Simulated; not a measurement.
SnCl4 (model structure): absorbance of the free sheet against photon energy.

Level of theory: DFT, PBE, plane-wave PAW, default files, scalar-relativistic, independent-particle optical response without local fields. Settings: response mesh 10×10×1, line width 0.3 eV, cutoff 420 eV, fixed occupations, geometry relaxed. Values taken over the cell's volume include its vacuum. Excitons and phonon-assisted transitions are missing, and so are local fields; PBE gaps are as a rule too small, which pulls the onset down and the polarisability up.

The absorbance of the free sheet, E ∥ x or y has structure finer than the step of the table below, so its rows give means over 0.5 eV, whole bins alone (the curve runs from 0 to 12 eV). Peaks (eV: height): 4.35: 4.56, 5.95: 6.67, 7.55: 5.31, 10.45: 12.5.

Absorbance of the free sheet, E ∥ x or y against photon energy; means over each step:

photon energy (eV), absorbance of the free sheet, E ∥ x or y (%) and a bar:
```
      1.0        0.0 
      1.5        0.1 
      2.0        1.0 ##
      2.5        1.2 ###
      3.0        1.0 ###
      3.5        0.8 ##
      4.0        2.3 ######
      4.5        3.7 #########
      5.0        3.3 ########
      5.5        5.8 ###############
      6.0        6.4 ################
      6.5        4.1 ##########
      7.0        3.1 ########
      7.5        4.9 ############
      8.0        3.7 #########
      8.5        3.3 ########
      9.0        3.2 ########
      9.5        4.8 ############
     10.0        9.2 #######################
     10.5       12.0 ##############################
     11.0        8.9 ######################
     11.5        8.1 ####################
```

**Question.** What does this show?

Distinct peaks of the absorbance of the free sheet, E ∥ x or y stand at 4.35, 5.95, 7.55 and 10.45 eV; the one at 10.4 eV is strongest. It passes 3 % of its top at 1.75 eV. Light drives vertical transitions, so the absorption sets in only above the least direct gap, 1.81 eV, apart from the broadening.

Run time: 26 s on 4 threads of Intel Xeon Platinum 8488C (Sapphire Rapids), shared host (SCF and optical response, PBE, SnCl4, 5 atoms, k-mesh 7×7×1, cutoff 420 eV, dense mesh 10×10×1).

[Logs are printed without paths, hosts, clocks, repeated set-up lines and the standing remarks that a program may print on its own settings, such as how far it seeks lower states.]

[Hosts, paths, dates, database ids (printed as entryN), source tags and the programs' standing remarks are cut or masked in the printed files.]
